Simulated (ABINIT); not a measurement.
## SnS2 (Berndtite-2T): one start, several treatments of the self-energy

Aim: compare treatments of exchange, screening and correlation for the gap of SnS2 (Berndtite-2T).

Program: ABINIT 10.8.3. Level of theory: PBE and many-body steps on it, plane waves. Results are calculated unless marked as measured.

The database entry behind the starting cell differs from later determinations by our own check (c about 0.5 % short), so it need not match the best structure at ambient conditions.

## (1) Set-up

The structure is trigonal, space group P-3m1 (No. 164). Conventional cell: a = 3.639 Å, b = 3.639 Å, c = 5.868 Å, α = 90.00°, β = 90.00°, γ = 120.00°. Nearest to Sn lie 6 S at 2.56 Å. S has 3 Sn at 2.56 Å nearest. Farther neighbours and most contacts between anions are not listed.

The cell and positions come from the Crystallography Open Database and are kept as given unless a step says otherwise.

## (2) Empty states on the mesh, 3×3×4 mesh, 221 bands

This step: ABINIT 10.8.3; DFT, PBE, plane waves, norm-conserving pseudopotentials.

The sums over transitions need many empty states on a uniform mesh; this step solves for them.

File run.abi:

```
acell 3*1.0 Angstrom
rprim 
  3.639000000016 -0.000000000004 0.000000000000
  -1.819500000005 3.151466444388 0.000000000000
  0.000000000000 0.000000000000 5.868000000000
ntypat 2
znucl 50 16
natom 3
typat 1 2 2
xred 
  0.000000000000 0.000000000000 0.000000000000
  0.333333333333 0.666666666667 0.250000000000
  0.666666666667 0.333333333333 0.750000000000
pp_dirpath "pseudos"
pseudos "Sn.upf, S.upf"
ecut 32
ngkpt 3 3 4
nshiftk 1
shiftk 0 0 0
kptopt 1
chksymbreak 0
irdden 1
istwfk *1
nband 221
prtvol 0
optdriver 6
gwr_task "HDIAGO"
paral_kgb 0
occopt 1
indata_prefix "in"
outdata_prefix "out"
tmpdata_prefix "tmp"
```

Launch:

```console
> OMP_NUM_THREADS=1 mpirun -n 8 abinit run.abi > log
```

The program printed:

```text
.Version 10.8.3 of ABINIT. v10.8.2 released Aug 2026.

 Symmetries : space group P-3 m 1 (#164); Bravais hP (primitive hexag.)
[... echo of the input left out ...]
== DATASET  1 ==================================================================
-   mpi_nproc: 8, omp_nthreads: 1 (-1 if OMP is not activated)

--- !DatasetInfo
iteration_state: {dtset: 1, }
dimensions: {natom: 3, nkpt: 10, mband: 221, nsppol: 1, nspinor: 1, nspden: 1, mpw: 3959, }
cutoff_energies: {ecut:  32.0, pawecutdg:  -1.0, }
[...]
Indirect band gap semiconductor
 Fundamental gap:     1.719 (eV)
   VBM:     3.772 (eV) at k: [ 0.0000E+00,  0.0000E+00,  0.0000E+00]
   CBM:     5.492 (eV) at k: [-3.3333E-01,  0.0000E+00,  2.5000E-01]
 Direct gap:         1.952 (eV) at k: [ 0.0000E+00,  0.0000E+00,  0.0000E+00]

== END DATASET(S) ==============================================================
================================================================================

 -outvars: echo values of variables after computation  --------
           etotal      0.0000000000E+00
            nband         221
             nkpt          10
          spgroup         164
 [... the other variables as echoed above ...]

 Calculation completed.
```

Run time: 55 s. Hardware: 8 MPI ranks of Intel Xeon 6975P-C (Granite Rapids), shared host; peak memory 7.2 GiB; 7.3 min of CPU time.

Numbers from this step:

* gap: 1.719 eV
* k of the valence top: 0, 0, 0
* k of the conduction bottom: -0.3333, 0, 0.25
* least direct gap: 1.952 eV
* k points computed: 10
* lowest point of the top converged band, above the valence top: 108.6250 eV

On this mesh the gap is 1.719 eV.

The density comes from a self-consistent run that is not shown.

## (3) Screening, 3×3×4 mesh, 213 bands, screening to 190.5 eV

The RPA dielectric matrix is built and inverted for each q.

This step: RPA screening on PBE, plane waves, norm-conserving pseudopotentials.

Changes to run.abi since step 2:

```diff
@@ -21,10 +21,11 @@
 chksymbreak 0
-irdden 1
 istwfk *1
-nband 221
-prtvol 0
-optdriver 6
-gwr_task "HDIAGO"
-paral_kgb 0
 occopt 1
+irdwfk 1
+optdriver 3
+nband 213
+ecuteps 7
+inclvkb 2
+awtr 1
+symchi 1
 indata_prefix "in"
```

The program printed:

```text
.Version 10.8.3 of ABINIT. v10.8.2 released Aug 2026.

 Symmetries : space group P-3 m 1 (#164); Bravais hP (primitive hexag.)
[... echo of the input left out ...]
== DATASET  1 ==================================================================
-   mpi_nproc: 8, omp_nthreads: 1 (-1 if OMP is not activated)

--- !DatasetInfo
iteration_state: {dtset: 1, }
dimensions: {natom: 3, nkpt: 10, mband: 213, nsppol: 1, nspinor: 1, nspden: 1, mpw: 3959, }
cutoff_energies: {ecut:  32.0, pawecutdg:  -1.0, }
electrons: {nelect:   2.60000000E+01, charge:   0.00000000E+00, occopt:   1.00000000E+00, tsmear:   1.00000000E-02, }

 SCREENING: Calculation of the susceptibility and dielectric matrices

 Based on a program developped by R.W. Godby, V. Olevano, G. Onida, and L. Reining.
 Incorporated in ABINIT by V. Olevano, G.-M. Rignanese, and M. Torrent.
.Using double precision arithmetic ; gwpc =  8

[... cell and pseudopotentials left out ...]
--------------------------------------------------------------------------------

 ==== K-mesh for the wavefunctions ====
 Number of points in the irreducible wedge :    10
[... list of points left out ...]
 Together with 12 symmetry operations and time-reversal symmetry
 yields    36 points in the full Brillouin Zone.

 ==== Q-mesh for the screening function ====
 Number of points in the irreducible wedge :    10
[... list of points left out ...]
 Together with 12 symmetry operations and time-reversal symmetry
 yields    36 points in the full Brillouin Zone.

 setmesh: FFT mesh size selected  =    24x   24x   45
          total number of points  =        25920

 vcoul_init : cutoff-mode = AUXILIARY_FUNCTION
 q-points for optical limit:   1
     1)      0.000010    0.000020    0.000030

- screening: taking advantage of time-reversal symmetry
- Maximum band index for partially occupied states nbvw = 13
- Remaining bands to be divided among processors   nbcw = 200
- Number of bands treated by each node ~25

 Number of electrons calculated from density =   26.0000; Expected =   26.0000
 average of density, n =  0.057252
 r_s =    1.6096
 omega_plasma =   23.0808 [eV]

 calculating chi0 at frequencies [eV] :
  1    0.000000E+00    0.000000E+00
  2    0.000000E+00    2.308084E+01

--------------------------------------------------------------------------------
  q-point number  1        q = ( 0.000000, 0.000000, 0.000000) [r.l.u.]
--------------------------------------------------------------------------------
[... chi0 elements left out ...]
 For q-point:  0.000010 0.000020 0.000030
  dielectric constant =  10.8647
  dielectric constant without local fields =  12.6455

  Average fulfillment of the sum rule on Im[epsilon] for q-point    1 :    101.92  [%]
[... wings left out ...]
  q-point number  2        q = ( 0.333333, 0.000000, 0.000000) [r.l.u.]
--------------------------------------------------------------------------------
[... chi0 elements left out ...]
  Average fulfillment of the sum rule on Im[epsilon] for q-point    2 :    109.10  [%]

 [... 8 further q-points ...]
```

Wall time 41 s (8 MPI ranks); peak memory 2.1 GiB.

Numbers from this step:

* ε∞ with local fields, on this mesh, along the program's q direction: 10.86
* the same without local fields: 12.65
* plasma frequency: 23.08 eV
* plane waves in the screening matrix: 391

Local fields lower ε∞ by 14 %. On a Γ-centred mesh this coarse the value itself is usually too large, while a short band sum pulls it down.

## (4) G0W0, Godby-Needs plasmon pole

The self-energy is evaluated for the states that the input lists, and the levels follow from it, in one-shot runs by the linearised quasiparticle equation.

This step: G0W0 on PBE, plane waves, norm-conserving pseudopotentials.

Changes to run.abi since step 3:

```diff
@@ -24,8 +24,17 @@
 irdwfk 1
-optdriver 3
+optdriver 4
 nband 213
+gwcalctyp 0
+ecutsigx 32
+symsigma 1
+nkptgw 2
+kptgw 
+  0.0000000000 0.0000000000 0.0000000000
+  -0.3333333333 0.0000000000 0.2500000000
+bdgw 
+  11 15
+  12 15
 ecuteps 7
-inclvkb 2
-awtr 1
-symchi 1
+irdscr 1
+ppmodel 1
 indata_prefix "in"
```

The program printed:

```text
.Version 10.8.3 of ABINIT. v10.8.2 released Aug 2026.

 Symmetries : space group P-3 m 1 (#164); Bravais hP (primitive hexag.)
[... echo of the input left out ...]
== DATASET  1 ==================================================================
-   mpi_nproc: 8, omp_nthreads: 1 (-1 if OMP is not activated)

--- !DatasetInfo
iteration_state: {dtset: 1, }
dimensions: {natom: 3, nkpt: 10, mband: 213, nsppol: 1, nspinor: 1, nspden: 1, mpw: 3959, }
cutoff_energies: {ecut:  32.0, pawecutdg:  -1.0, }
electrons: {nelect:   2.60000000E+01, charge:   0.00000000E+00, occopt:   1.00000000E+00, tsmear:   1.00000000E-02, }

 SIGMA: Calculation of the GW corrections

 Based on a program developped by R.W. Godby, V. Olevano, G. Onida, and L. Reining.
 Incorporated in ABINIT by V. Olevano, G.-M. Rignanese, and M. Torrent.
.Using double precision arithmetic ; gwpc =  8

[... cell and pseudopotentials left out ...]
--------------------------------------------------------------------------------

 ==== K-mesh for the wavefunctions ====
 Number of points in the irreducible wedge :    10
[... list of points left out ...]
 Together with 12 symmetry operations and time-reversal symmetry
 yields    36 points in the full Brillouin Zone.

 ==== Q-mesh for screening function ====
 Number of points in the irreducible wedge :    10
[... list of points left out ...]
 Together with 12 symmetry operations and time-reversal symmetry
 yields    36 points in the full Brillouin Zone.

 vcoul_init : cutoff-mode = AUXILIARY_FUNCTION
 q-points for optical limit:   1
     1)      0.000010    0.000020    0.000030
 setmesh: FFT mesh size selected  =    32x   32x   60
          total number of points  =        61440

 Number of electrons calculated from density =   26.0000; Expected =   26.0000
 average of density, n =  0.057252
 r_s =    1.6096
 omega_plasma =   23.0808 [eV]

 === KS Band Gaps ===
  >>>> For spin  1
   Minimum direct gap =   1.9522 [eV], located at k-point      :   0.0000  0.0000  0.0000
   Fundamental gap    =   1.7195 [eV], Top of valence bands at :   0.0000  0.0000  0.0000
                                       Bottom of conduction at :  -0.3333  0.0000  0.2500
 SIGMA fundamental parameters:
 PLASMON POLE MODEL  1
 number of plane-waves for SigmaX                 3959
 number of plane-waves for SigmaC and W            391
 number of plane-waves for wavefunctions          3959
 number of bands                                   213
 number of independent spin polarizations            1
 number of spinorial components                      1
 number of k-points in IBZ                          10
 number of q-points in IBZ                          10
 number of symmetry operations                      12
 number of k-points in BZ                           36
 number of q-points in BZ                           36
 number of frequencies for dSigma/dE                 9
 frequency step for dSigma/dE [eV]                0.25
 number of omega for Sigma on real axis              0
 max omega for Sigma on real axis  [eV]           0.00
 zcut for avoiding poles [eV]                     0.10

 EPSILON^-1 parameters (SCR file):
 dimension of the eps^-1 matrix on file            391
 dimension of the eps^-1 matrix used               391
 number of plane-waves for wavefunctions          3959
 number of bands                                   213
 number of q-points in IBZ                          10
 number of frequencies                               2
 number of real frequencies                          1
 number of imag frequencies                          1

 matrix elements of self-energy operator (all in [eV])

 Perturbative Calculation

--- !SelfEnergy_ee
iteration_state: {dtset: 1, }
kpoint     : [   0.000,    0.000,    0.000, ]
spin       : 1
KS_gap     :    1.952
QP_gap     :    2.803
Delta_QP_KS:    0.851
data: !SigmaeeData |
     Band     E0 <VxcDFT>   SigX SigC(E0)      Z dSigC/dE  Sig(E)    E-E0       E
       11   3.379 -13.526 -15.810   1.731   0.772  -0.295 -13.953  -0.427   2.952
       12   3.379 -13.526 -15.810   1.731   0.772  -0.295 -13.953  -0.427   2.952
       13   3.772 -13.461 -15.650   1.439   0.778  -0.286 -14.045  -0.584   3.188
       14   5.724 -12.663  -8.908  -3.421   0.799  -0.251 -12.396   0.267   5.991
       15   7.427 -10.581  -6.348  -3.995   0.808  -0.237 -10.389   0.192   7.619

--- !SelfEnergy_ee
iteration_state: {dtset: 1, }
kpoint     : [  -0.333,    0.000,    0.250, ]
spin       : 1
KS_gap     :    2.143
QP_gap     :    2.900
Delta_QP_KS:    0.757
data: !SigmaeeData |
     Band     E0 <VxcDFT>   SigX SigC(E0)      Z dSigC/dE  Sig(E)    E-E0       E
       12   2.933 -12.888 -15.489   1.796   0.777  -0.288 -13.513  -0.625   2.308
       13   3.349 -13.386 -15.685   1.688   0.773  -0.293 -13.859  -0.472   2.876
       14   5.492 -12.269  -8.680  -3.232   0.799  -0.252 -11.985   0.285   5.776
       15   8.679 -10.888  -6.464  -4.116   0.804  -0.244 -10.641   0.248   8.927

== END DATASET(S) ==============================================================
================================================================================

 -outvars: echo values of variables after computation  --------
           etotal      0.0000000000E+00
            nband         213
             nkpt          10
          spgroup         164
 [... the other variables as echoed above ...]

 Calculation completed.
```

Elapsed: 21 s, on 8 MPI ranks; peak memory 2.4 GiB; 2.8 min of CPU time.

Numbers from this step:

* G0W0 gap on the points computed: 2.588 eV
* starting gap on the mesh: 1.719 eV
* k of the valence top: 0, 0, 0
* k of the conduction bottom: -0.3333, 0, 0.25
* Z at the valence top: 0.778
* Z at the conduction bottom: 0.799
* least direct G0W0 gap on the computed points: 2.803 eV

The gap on the mesh goes from 1.72 eV to 2.59 eV, a correction of +0.87 eV.

## (5) G0W0, Hybertsen-Louie plasmon pole

Changes to run.abi since step 4:

```diff
@@ -38,3 +38,3 @@
 irdscr 1
-ppmodel 1
+ppmodel 2
 indata_prefix "in"
```

The program printed:

```text
.Version 10.8.3 of ABINIT. v10.8.2 released Aug 2026.

 Symmetries : space group P-3 m 1 (#164); Bravais hP (primitive hexag.)
[... echo of the input left out ...]
== DATASET  1 ==================================================================
-   mpi_nproc: 8, omp_nthreads: 1 (-1 if OMP is not activated)

--- !DatasetInfo
iteration_state: {dtset: 1, }
dimensions: {natom: 3, nkpt: 10, mband: 213, nsppol: 1, nspinor: 1, nspden: 1, mpw: 3959, }
cutoff_energies: {ecut:  32.0, pawecutdg:  -1.0, }
electrons: {nelect:   2.60000000E+01, charge:   0.00000000E+00, occopt:   1.00000000E+00, tsmear:   1.00000000E-02, }

 SIGMA: Calculation of the GW corrections

 Based on a program developped by R.W. Godby, V. Olevano, G. Onida, and L. Reining.
 Incorporated in ABINIT by V. Olevano, G.-M. Rignanese, and M. Torrent.
.Using double precision arithmetic ; gwpc =  8

[... cell and pseudopotentials left out ...]
--------------------------------------------------------------------------------

 ==== K-mesh for the wavefunctions ====
 Number of points in the irreducible wedge :    10
[... list of points left out ...]
 Together with 12 symmetry operations and time-reversal symmetry
 yields    36 points in the full Brillouin Zone.

 ==== Q-mesh for screening function ====
 Number of points in the irreducible wedge :    10
[... list of points left out ...]
 Together with 12 symmetry operations and time-reversal symmetry
 yields    36 points in the full Brillouin Zone.

 vcoul_init : cutoff-mode = AUXILIARY_FUNCTION
 q-points for optical limit:   1
     1)      0.000010    0.000020    0.000030
 setmesh: FFT mesh size selected  =    32x   32x   60
          total number of points  =        61440

 Number of electrons calculated from density =   26.0000; Expected =   26.0000
[...]
number of omega for Sigma on real axis              0
 max omega for Sigma on real axis  [eV]           0.00
 zcut for avoiding poles [eV]                     0.10

 EPSILON^-1 parameters (SCR file):
 dimension of the eps^-1 matrix on file            391
 dimension of the eps^-1 matrix used               391
 number of plane-waves for wavefunctions          3959
 number of bands                                   213
 number of q-points in IBZ                          10
 number of frequencies                               2
 number of real frequencies                          1
 number of imag frequencies                          1

 matrix elements of self-energy operator (all in [eV])

 Perturbative Calculation

--- !SelfEnergy_ee
iteration_state: {dtset: 1, }
kpoint     : [   0.000,    0.000,    0.000, ]
spin       : 1
KS_gap     :    1.952
QP_gap     :    2.786
Delta_QP_KS:    0.834
data: !SigmaeeData |
     Band     E0 <VxcDFT>   SigX SigC(E0)      Z dSigC/dE  Sig(E)    E-E0       E
       11   3.379 -13.526 -15.810   1.407   0.828  -0.207 -14.253  -0.727   2.652
       12   3.379 -13.526 -15.810   1.407   0.828  -0.207 -14.253  -0.727   2.652
       13   3.772 -13.461 -15.650   1.072   0.828  -0.207 -14.386  -0.925   2.847
[...]
--- !SelfEnergy_ee
iteration_state: {dtset: 1, }
kpoint     : [  -0.333,    0.000,    0.250, ]
spin       : 1
KS_gap     :    2.143
QP_gap     :    2.799
Delta_QP_KS:    0.656
data: !SigmaeeData |
     Band     E0 <VxcDFT>   SigX SigC(E0)      Z dSigC/dE  Sig(E)    E-E0       E
[...]
14   5.492 -12.269  -8.680  -3.720   0.838  -0.194 -12.380  -0.110   5.381
       15   8.679 -10.888  -6.464  -4.373   0.842  -0.188 -10.845   0.043   8.722

== END DATASET(S) ==============================================================
================================================================================

 -outvars: echo values of variables after computation  --------
           etotal      0.0000000000E+00
            nband         213
             nkpt          10
          spgroup         164
 [... the other variables as echoed above ...]

 Calculation completed.
```

Run time: 22 s. Hardware: 8 MPI ranks; peak memory 2.2 GiB.

Numbers from this step:

* G0W0 gap on the points computed: 2.534 eV
* starting gap on the mesh: 1.719 eV
* k of the valence top: 0, 0, 0
* k of the conduction bottom: -0.3333, 0, 0.25
* Z at the valence top: 0.828
* Z at the conduction bottom: 0.838
* least direct G0W0 gap on the computed points: 2.786 eV

Against G0W0 in ABINIT (3×3×4 mesh, 213 bands, screening to 190.5 eV, Godby-Needs plasmon pole), the gap moves by −0.054 eV.

## (6) G0W0, von der Linden-Horsch plasmon pole

Changes to run.abi since step 5:

```diff
@@ -38,3 +38,3 @@
 irdscr 1
-ppmodel 2
+ppmodel 3
 indata_prefix "in"
```

The program printed:

```text
.Version 10.8.3 of ABINIT. v10.8.2 released Aug 2026.

 Symmetries : space group P-3 m 1 (#164); Bravais hP (primitive hexag.)
[... echo of the input left out ...]
== DATASET  1 ==================================================================
-   mpi_nproc: 8, omp_nthreads: 1 (-1 if OMP is not activated)

--- !DatasetInfo
iteration_state: {dtset: 1, }
dimensions: {natom: 3, nkpt: 10, mband: 213, nsppol: 1, nspinor: 1, nspden: 1, mpw: 3959, }
cutoff_energies: {ecut:  32.0, pawecutdg:  -1.0, }
[...]
Band     E0 <VxcDFT>   SigX SigC(E0)      Z dSigC/dE  Sig(E)    E-E0       E
[...]
14   5.492 -12.269  -8.680  -3.671   0.841  -0.190 -12.338  -0.069   5.423
       15   8.679 -10.888  -6.464  -4.516   0.848  -0.179 -10.967  -0.078   8.601

== END DATASET(S) ==============================================================
================================================================================

 -outvars: echo values of variables after computation  --------
           etotal      0.0000000000E+00
            nband         213
             nkpt          10
          spgroup         164
 [... the other variables as echoed above ...]

 Calculation completed.
```

It took 13 s on 8 MPI ranks; peak memory 2 GiB.

Numbers from this step:

```yaml
g0w0_gap_on_the_points_computed: 2.658 eV
starting_gap_on_the_mesh: 1.719 eV
k_of_the_valence_top: 0, 0, 0
k_of_the_conduction_bottom: -0.3333, 0, 0.25
least_direct_g0w0_gap_on_the_computed_points: 2.866 eV
```

Against G0W0 in ABINIT (3×3×4 mesh, 213 bands, screening to 190.5 eV, Godby-Needs plasmon pole), the gap moves by +0.070 eV.

(Continued in part 2 of 2.)

[Paths, hosts, dates, memory and timing lines, banners, echoed tables and standing remarks are left out of the program output.]

[Logs are printed without paths, hosts, clocks, repeated set-up lines and the standing remarks that a program may print on its own settings, such as how far it seeks lower states.]

[Runs of the session that timed out or met a known fault of the program may be left out.]

[Hosts, paths, dates, database ids (printed as entryN), source tags and the programs' standing remarks are cut or masked in the printed files.]

[G0W0 gaps are taken among the corrected bands and points alone; a level outside them can change the order at an edge.]

[Where the unnamed code stands beside ABINIT at settings called matched, ABINIT's density can come from a denser mesh and the files from another edition; pairs whose starting gaps differed by over 0.03 eV were left out, so agreement reads better than it is.]
